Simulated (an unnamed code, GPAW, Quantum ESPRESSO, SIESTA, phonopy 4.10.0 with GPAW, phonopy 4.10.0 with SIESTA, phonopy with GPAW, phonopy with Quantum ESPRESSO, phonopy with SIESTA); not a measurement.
# TlCl (Pm-3m): modes at Γ in several programs, part 2 of 2

Aim: the zone-centre modes of TlCl (Pm-3m) from the forces on displaced atoms, in more than one program.

Quantum ESPRESSO 7.5; DFT LDA, scalar-relativistic, plane waves, JTH PAW pseudopotentials (first level; the others are named where they enter).

So far, highest optical zone-centre mode (no LO-TO term) (cm⁻¹): step 5 (from forces to phonons, Quantum ESPRESSO LDA (own cell)) 66.3.

The database entry behind the starting cell differs from later determinations by our own check (0.1 to 0.3 % short, probably kX units), so it need not match the best structure at ambient conditions.

## 8. Force constants by phonopy, GPAW LDA (own cell)

Level of this step: DFT LDA, scalar-relativistic, plane waves, GPAW PAW setups (phonopy 4.10.0 with GPAW).

Contents of phonons.py:

```python
import numpy as np
import phonopy

ph = phonopy.load('phonopy_disp.yaml', produce_fc=False, is_nac=False)
f = np.load('forces.npy')
ph.forces = f - f.mean(axis=1, keepdims=True)
ph.produce_force_constants()
ph.symmetrize_force_constants()
ph.run_qpoints([[0, 0, 0]])
print('THz', np.round(ph.qpoints.frequencies[0], 3))
ph.set_irreps([0, 0, 0], degeneracy_tolerance=0.05)
ph.show_irreps()
```

Run with:

```
python phonons.py
```

Log:

```text
THz [-0.     0.     0.     1.883  1.883  1.883]

-------------------------------
  Irreducible representations
-------------------------------
q-point: [0. 0. 0.]
Point group: m-3m
Point group at q-point: m-3m

Original rotation matrices:

     1         2         3         4         5         6
 --------  --------  --------  --------  --------  --------
  1  0  0  -1  0  0   0 -1  0   0  1  0  -1  0  0   1  0  0
  0  1  0   0 -1  0   1  0  0  -1  0  0   0 -1  0   0  1  0
  0  0  1   0  0 -1   0  0  1   0  0 -1   0  0  1   0  0 -1

     7         8         9        10        11        12
 --------  --------  --------  --------  --------  --------
  0  1  0   0 -1  0   1  0  0  -1  0  0   0 -1  0   0  1  0
 -1  0  0   1  0  0   0 -1  0   0  1  0  -1  0  0   1  0  0
  0  0  1   0  0 -1   0  0 -1   0  0  1   0  0 -1   0  0  1

    13        14        15        16        17        18
 --------  --------  --------  --------  --------  --------
 -1  0  0   1  0  0   0  1  0   0 -1  0   0  0  1   0  0 -1
  0  1  0   0 -1  0   1  0  0  -1  0  0   1  0  0  -1  0  0
  0  0 -1   0  0  1   0  0 -1   0  0  1   0  1  0   0 -1  0

    19        20        21        22        23        24
 --------  --------  --------  --------  --------  --------
  0  0  1   0  0 -1   0  0  1   0  0 -1   0  0  1   0  0 -1
  0 -1  0   0  1  0  -1  0  0   1  0  0   0  1  0   0 -1  0
  1  0  0  -1  0  0   0 -1  0   0  1  0  -1  0  0   1  0  0

    25        26        27        28        29        30
 --------  --------  --------  --------  --------  --------
  0  0 -1   0  0  1   0  0 -1   0  0  1   0  0 -1   0  0  1
  1  0  0  -1  0  0   0 -1  0   0  1  0  -1  0  0   1  0  0
  0 -1  0   0  1  0  -1  0  0   1  0  0   0  1  0   0 -1  0

    31        32        33        34        35        36
 --------  --------  --------  --------  --------  --------
  0  0 -1   0  0  1   0  1  0   0 -1  0   1  0  0  -1  0  0
[...]
37        38        39        40        41        42
 --------  --------  --------  --------  --------  --------
[...]
43        44        45        46        47        48
 --------  --------  --------  --------  --------  --------
[...]
Transformation matrix:

 1.000  0.000  0.000
 0.000  1.000  0.000
 0.000  0.000  1.000

Rotation matrices after transformation matrix:

     E         i        C4        S4       C4^2       sgh
 --------  --------  --------  --------  --------  --------
[...]
C4        S4       C4^2       sgh       C2        sgd
 --------  --------  --------  --------  --------  --------
[...]
C4^2       sgh       C2        sgd       C3        S6
 --------  --------  --------  --------  --------  --------
[...]
C2        sgd       C3        S6        C4        S4
 --------  --------  --------  --------  --------  --------
[...]
C3        S6        C2        sgd       C3        S6
 --------  --------  --------  --------  --------  --------
[...]
C4        S4        C3        S6        C4        S4
 --------  --------  --------  --------  --------  --------
[...]
0  1  0   0 -1  0   0  0  1   0  0 -1   0  0  1   0  0 -1
  1  0  0  -1  0  0   1  0  0  -1  0  0   0 -1  0   0  1  0

    C3        S6        C2        sgd       C3        S6
 --------  --------  --------  --------  --------  --------
  0 -1  0   0  1  0  -1  0  0   1  0  0   0 -1  0   0  1  0
  0  0  1   0  0 -1   0  0  1   0  0 -1   0  0 -1   0  0  1
 -1  0  0   1  0  0   0  1  0   0 -1  0   1  0  0  -1  0  0

    C2        sgd       C3        S6        C4        S4
 --------  --------  --------  --------  --------  --------
 -1  0  0   1  0  0   0  1  0   0 -1  0   1  0  0  -1  0  0
  0  0 -1   0  0  1   0  0 -1   0  0  1   0  0 -1   0  0  1
  0 -1  0   0  1  0  -1  0  0   1  0  0   0  1  0   0 -1  0

Character table:

  1 (   0.000): T1u
    ( 3,   0.0) ( 3, 180.0) ( 1,   0.0) ( 1, 180.0) ( 1, 180.0) ( 1,   0.0)
    ( 1,   0.0) ( 1, 180.0) ( 1, 180.0) ( 1,   0.0) ( 1, 180.0) ( 1,   0.0)
    ( 1, 180.0) ( 1,   0.0) ( 1, 180.0) ( 1,   0.0) ( 0,   0.0) ( 0,   0.0)
    ( 1, 180.0) ( 1,   0.0) ( 0,   0.0) ( 0,   0.0) ( 1,   0.0) ( 1, 180.0)
    ( 0,   0.0) ( 0,   0.0) ( 1, 180.0) ( 1,   0.0) ( 0,   0.0) ( 0,   0.0)
    ( 1,   0.0) ( 1, 180.0) ( 0,   0.0) ( 0,   0.0) ( 1,   0.0) ( 1, 180.0)
    ( 0,   0.0) ( 0,   0.0) ( 1, 180.0) ( 1,   0.0) ( 0,   0.0) ( 0,   0.0)
    ( 1, 180.0) ( 1,   0.0) ( 0,   0.0) ( 0,   0.0) ( 1,   0.0) ( 1, 180.0)

  4 (   1.883): T1u
    ( 3,   0.0) ( 3, 180.0) ( 1,   0.0) ( 1, 180.0) ( 1, 180.0) ( 1,   0.0)
    ( 1,   0.0) ( 1, 180.0) ( 1, 180.0) ( 1,   0.0) ( 1, 180.0) ( 1,   0.0)
    ( 1, 180.0) ( 1,   0.0) ( 1, 180.0) ( 1,   0.0) ( 0,   0.0) ( 0,   0.0)
    ( 1, 180.0) ( 1,   0.0) ( 0,   0.0) ( 0,   0.0) ( 1,   0.0) ( 1, 180.0)
    ( 0,   0.0) ( 0,   0.0) ( 1, 180.0) ( 1,   0.0) ( 0,   0.0) ( 0,   0.0)
    ( 1,   0.0) ( 1, 180.0) ( 0,   0.0) ( 0,   0.0) ( 1,   0.0) ( 1, 180.0)
    ( 0,   0.0) ( 0,   0.0) ( 1, 180.0) ( 1,   0.0) ( 0,   0.0) ( 0,   0.0)
    ( 1, 180.0) ( 1,   0.0) ( 0,   0.0) ( 0,   0.0) ( 1,   0.0) ( 1, 180.0)
```

Worked out from the results:

```
highest optical zone-centre mode (no LO-TO term) : 62.8 cm⁻¹
lowest optical zone-centre mode                  : 62.8 cm⁻¹
```

No LO-TO term; unit eigenvectors of the mass-weighted matrix. Modes at Γ, with each element's share of the kinetic energy:

```csv
mode,frequency (cm⁻¹),symmetry,Tl %,Cl %
1,0.0,T1u,85,15
2,0.0,T1u,85,15
3,0.0,T1u,85,15
4,62.8,T1u,15,85
5,62.8,T1u,15,85
6,62.8,T1u,15,85
```

The highest optical mode goes from 66 cm⁻¹ in the first level to 63 cm⁻¹, in a cell 0.3 % larger, which alone would push it that way.

## 9. The two compared: Quantum ESPRESSO LDA JTH PAW 40 (own cell) and GPAW LDA 600 (own cell)

Both runs label their modes, so like is set beside like.

Worked out from the results:

```
root-mean-square difference : 3.54 cm⁻¹
largest difference          : 3.54 cm⁻¹
```

Optical modes, paired by symmetry label. Frequencies side by side, by row:

```csv
q (reciprocal lattice),mode,Quantum ESPRESSO LDA JTH PAW 40 (own cell) (cm⁻¹),GPAW LDA 600 (own cell) (cm⁻¹)
0 0 0,4,66.34,62.8
0 0 0,5,66.34,62.8
0 0 0,6,66.34,62.8
```

The largest difference on the solved modes is 3.5 cm⁻¹, 5.3 % of the first level's highest frequency, on a mode that goes from 66 to 63 cm⁻¹.

## 10. Relaxing the cell, SIESTA LDA DZP

A level has its own equilibrium cell, which is sought here; levels that aren't relaxed below take the first one's cell. Strictly confined atomic orbitals (DZP) keep the basis small; forces then carry an error of the basis and a ripple from the real-space grid.

This step: DFT LDA, numerical atomic orbitals (DZP), PseudoDojo norm-conserving pseudopotentials converted to PSML (SIESTA 5.4.2).

Contents of relax.py:

```python
import os
import numpy as np
from ase.io import read, write
from ase.units import Rydberg
from ase.calculators.siesta import Siesta
from ase.calculators.siesta.parameters import Species
from ase.constraints import FixSymmetry
from ase.optimize import BFGS
from ase.filters import FrechetCellFilter

def calculator(label):
    return Siesta(label='siesta', directory=label, command='mpirun -n 4 siesta < PREFIX.fdf > PREFIX.out', xc='PW92', basis_set='DZP',
                  energy_shift=0.005 * Rydberg, mesh_cutoff=800 * Rydberg, spin='non-polarized', pseudo_path=os.path.abspath('pseudo'), symlink_pseudos=True,
                  species=[Species(symbol=e, basis_set='DZP', pseudopotential=e + '.psml') for e in ['Tl', 'Cl']],
                  fdf_arguments={'kgrid.MonkhorstPack': ['8 0 0 0.0', '0 8 0 0.0', '0 0 8 0.0'], 'SCF.DM.Tolerance': 1e-6, 'MaxSCFIterations': 200, 'SCF.MustConverge': True,
                                 'ElectronicTemperature': '0.01 eV', 'SCF.Mixer.Weight': 0.2, 'SCF.Mixer.History': 8, 'Diag.ParallelOverK': True,
                                 'Grid.CellSampling': ['0.5 0.5 0.0', '0.5 0.0 0.5', '0.0 0.5 0.5']})

atoms = read('POSCAR')
atoms.set_constraint(FixSymmetry(atoms, symprec=1e-3))
atoms.calc = calculator('relax')
opt = BFGS(FrechetCellFilter(atoms), trajectory='relax.traj')
if not opt.run(fmax=0.002, steps=80):
    raise RuntimeError('relaxation not converged')
print('cell', atoms.cell.cellpar().round(4), 'volume per atom', round(atoms.get_volume() / len(atoms), 4))
```

Contents of POSCAR:

```
Tl Cl
 1.0000000000000000
     3.6843971000000000    0.0000000000000000    0.0000000000000000
     0.0000000000000000    3.6843971000000000    0.0000000000000000
     0.0000000000000000    0.0000000000000000    3.6843971000000000
 Tl  Cl 
   1   1
Direct
  0.0000000000000000  0.0000000000000000  0.0000000000000000
  0.4999999999999999  0.4999999999999999  0.4999999999999999
```

Run with:

```
python relax.py
```

Log:

```text
[clock times left out]
Step          Energy          fmax
BFGS:    0    -2098.589358        0.002530
BFGS:    1    -2098.589358        0.002218
BFGS:    2    -2098.589359        0.000011
cell [ 3.6839  3.6839  3.6839 90.     90.     90.    ] volume per atom 24.9965
```

Hardly anything moved in the relaxation; the energy changed by under 0.2 meV an atom.

Worked out from the results:

```
volume per atom : 25.00 Å³
```

Its volume is that of the first level within 0.05 %.

## 11. Forces on displaced atoms, SIESTA LDA DZP (own cell)

Contents of forces.py:

```python
import os
import numpy as np
from ase.io import read, write
from ase.units import Rydberg
from ase.calculators.siesta import Siesta
from ase.calculators.siesta.parameters import Species
from glob import glob

def calculator(label):
    return Siesta(label='siesta', directory=label, command='mpirun -n 4 siesta < PREFIX.fdf > PREFIX.out', xc='PW92', basis_set='DZP',
                  energy_shift=0.005 * Rydberg, mesh_cutoff=800 * Rydberg, spin='non-polarized', pseudo_path=os.path.abspath('pseudo'), symlink_pseudos=True,
                  species=[Species(symbol=e, basis_set='DZP', pseudopotential=e + '.psml') for e in ['Tl', 'Cl']],
                  fdf_arguments={'kgrid.MonkhorstPack': ['8 0 0 0.0', '0 8 0 0.0', '0 0 8 0.0'], 'SCF.DM.Tolerance': 1e-6, 'MaxSCFIterations': 200, 'SCF.MustConverge': True,
                                 'ElectronicTemperature': '0.01 eV', 'SCF.Mixer.Weight': 0.2, 'SCF.Mixer.History': 8, 'Diag.ParallelOverK': True,
                                 'Grid.CellSampling': ['0.5 0.5 0.0', '0.5 0.0 0.5', '0.0 0.5 0.5']})

forces = []
for name in sorted(glob('POSCAR-*')):
    atoms = read(name, format='vasp')
    atoms.calc = calculator(name.replace('POSCAR', 'disp'))
    forces.append(atoms.get_forces())
    print(name, 'energy', round(atoms.get_potential_energy(), 6), 'eV  largest force', round(float(abs(forces[-1]).max()), 5), 'eV/A', flush=True)
np.save('forces.npy', np.array(forces))
```

Contents of POSCAR:

```
Tl Cl
 1.0000000000000000
     3.6838577999999984    0.0000000000000000    0.0000000000000000
     0.0000000000000000    3.6838577999999984    0.0000000000000000
     0.0000000000000000    0.0000000000000000    3.6838577999999984
 Tl  Cl 
   1   1
Direct
  0.0000000000000000  0.0000000000000000  0.0000000000000000
  0.4999999999999999  0.4999999999999999  0.4999999999999999
```

Contents of displace.py:

```python
import phonopy
from phonopy.interface.calculator import read_crystal_structure, write_supercells_with_displacements

cell, info = read_crystal_structure('POSCAR', interface_mode='vasp')
ph = phonopy.Phonopy(cell, supercell_matrix=[1, 1, 1], primitive_matrix='P')
ph.generate_displacements(distance=0.02)
write_supercells_with_displacements('vasp', ph.supercell, ph.supercells_with_displacements)
ph.save('phonopy_disp.yaml')
print(len(ph.supercells_with_displacements), 'displaced supercells of', len(ph.supercell), 'atoms')
```

Run with:

```
python displace.py
python forces.py
```

Log:

```text
POSCAR-001 energy -2098.5892 eV  largest force 0.01582 eV/A
POSCAR-002 energy -2098.589204 eV  largest force 0.01562 eV/A
```

Worked out from the results:

```yaml
net_force_left_over_by_displaced_cell: 1.90e-4, 0 eV/Å
```

The largest force component is 0.016 eV/Å.

## 12. Force constants by phonopy, SIESTA LDA DZP (own cell)

phonons.py is that of step 8.

Run with:

```
python phonons.py
```

Log:

```text
THz [-0.    -0.     0.     2.518  2.518  2.518]

-------------------------------
  Irreducible representations
-------------------------------
q-point: [0. 0. 0.]
Point group: m-3m
Point group at q-point: m-3m

Original rotation matrices:

     1         2         3         4         5         6
 --------  --------  --------  --------  --------  --------
  1  0  0  -1  0  0   0 -1  0   0  1  0  -1  0  0   1  0  0
  0  1  0   0 -1  0   1  0  0  -1  0  0   0 -1  0   0  1  0
  0  0  1   0  0 -1   0  0  1   0  0 -1   0  0  1   0  0 -1

     7         8         9        10        11        12
 --------  --------  --------  --------  --------  --------
[...]
13        14        15        16        17        18
 --------  --------  --------  --------  --------  --------
[...]
37        38        39        40        41        42
[...]
43        44        45        46        47        48
[...]
Transformation matrix:

 1.000  0.000  0.000
 0.000  1.000  0.000
 0.000  0.000  1.000

[...]
C4        S4       C4^2       sgh       C2        sgd
[...]
C4^2       sgh       C2        sgd       C3        S6
[...]
C2        sgd       C3        S6        C4        S4
[...]
C3        S6        C2        sgd       C3        S6
[...]
C4        S4        C3        S6        C4        S4
[...]
C3        S6        C2        sgd       C3        S6
 --------  --------  --------  --------  --------  --------
[...]
C2        sgd       C3        S6        C4        S4
 --------  --------  --------  --------  --------  --------
[...]
0  0 -1   0  0  1   0  0 -1   0  0  1   0  0 -1   0  0  1
  0 -1  0   0  1  0  -1  0  0   1  0  0   0  1  0   0 -1  0

Character table:

  1 (  -0.000): T1u
    ( 3,   0.0) ( 3, 180.0) ( 1,   0.0) ( 1, 180.0) ( 1, 180.0) ( 1,   0.0)
    ( 1,   0.0) ( 1, 180.0) ( 1, 180.0) ( 1,   0.0) ( 1, 180.0) ( 1,   0.0)
    ( 1, 180.0) ( 1,   0.0) ( 1, 180.0) ( 1,   0.0) ( 0,   0.0) ( 0,   0.0)
[...]
4 (   2.518): T1u
[...]
( 0,   0.0) ( 0,   0.0) ( 1, 180.0) ( 1,   0.0) ( 0,   0.0) ( 0,   0.0)
    ( 1, 180.0) ( 1,   0.0) ( 0,   0.0) ( 0,   0.0) ( 1,   0.0) ( 1, 180.0)
```

Worked out from the results:

```
highest optical zone-centre mode (no LO-TO term) : 83.98 cm⁻¹
lowest optical zone-centre mode                  : 83.98 cm⁻¹
```

No LO-TO term; unit eigenvectors of the mass-weighted matrix. Modes at Γ, with each element's share of the kinetic energy:

```csv
mode,frequency (cm⁻¹),symmetry,Tl %,Cl %
1,0.0,T1u,85,15
2,0.0,T1u,85,15
3,0.0,T1u,85,15
4,84.0,T1u,15,85
5,84.0,T1u,15,85
6,84.0,T1u,15,85
```

The highest optical mode goes from 66 cm⁻¹ in the first level to 84 cm⁻¹ in its own cell, of the same volume.

## 13. Side by side: Quantum ESPRESSO LDA JTH PAW 40 (own cell) and SIESTA LDA DZP (own cell)

Numbers from this step:

| Property | Result |
| --- | --- |
| root-mean-square difference | 17.64 cm⁻¹ |
| largest difference | 17.64 cm⁻¹ |

Optical modes, paired by symmetry label. Frequencies side by side, by row:

```csv
q (reciprocal lattice),mode,Quantum ESPRESSO LDA JTH PAW 40 (own cell) (cm⁻¹),SIESTA LDA DZP (own cell) (cm⁻¹)
0 0 0,4,66.34,83.98
0 0 0,5,66.34,83.98
0 0 0,6,66.34,83.98
```

The largest difference on the solved modes is 17.6 cm⁻¹, 27 % of the first level's highest frequency, on a mode that goes from 66 to 84 cm⁻¹. With one functional a miss of this size is no scatter between programs: it points to the atomic-orbital basis or the pseudopotentials of the second run.

## 14. The ladder

Results are set side by side.

Optical modes at the zone centre, no LO-TO term. Levels:

```csv
level,volume (Å³/atom),highest (cm⁻¹),median (cm⁻¹),lowest optical (cm⁻¹),imaginary modes
Quantum ESPRESSO LDA JTH PAW 40 (own cell),25.01,66.3,66.3,66.3,0
GPAW LDA 600 (own cell),25.09,62.8,62.8,62.8,0
SIESTA LDA DZP (own cell),25,84,84,84,0
```

The highest mode spans 62.8 to 84.0 cm⁻¹ over the rows.

## 15. Summary of results

```json
{"space group after relaxation": "Pm-3m", "highest and lowest optical mode, Quantum ESPRESSO LDA JTH PAW 40 (own cell)": "66 and 66 cm⁻¹", "highest and lowest optical mode, GPAW LDA 600 (own cell)": "63 and 63 cm⁻¹", "highest and lowest optical mode, SIESTA LDA DZP (own cell)": "84 and 84 cm⁻¹", "highest optical zone-centre mode (no LO-TO term) (first level)": "66.3 cm⁻¹"}
```

What this shows: With Quantum ESPRESSO LDA the optical modes of TlCl at the zone centre lie at 66 cm⁻¹, so it is stable at Γ. Without the LO-TO term the highest polar mode is the transverse one. Each in its own relaxed cell, GPAW LDA 600 misses Quantum ESPRESSO LDA JTH PAW 40 by 5.3 %, and SIESTA LDA DZP, the farthest, misses it by 27 % of its highest frequency (root mean square). GPAW LDA 600 (own cell) and SIESTA LDA DZP (own cell) stand 32 % apart by the same measure. No row of the table has an imaginary mode at the zone centre; other wavevectors were not solved. No LO-TO term was added to the displaced-cell results, so polar modes near Γ lack their splitting. These are harmonic frequencies at zero temperature: anharmonic shifts and linewidths and thermal expansion are left out. Spin-orbit coupling is left out, which can matter for the heavy elements here. The unnamed code's run uses PAW files made for PBE under another functional.

[Host names and launcher messages were left out of these logs when they were recorded.]

[Logs are printed without paths, hosts, clocks, repeated set-up lines and the standing remarks that a program may print on its own settings, such as how far it seeks lower states.]

[Hosts, paths, dates, database ids (printed as entryN), source tags and the programs' standing remarks are cut or masked in the printed files.]
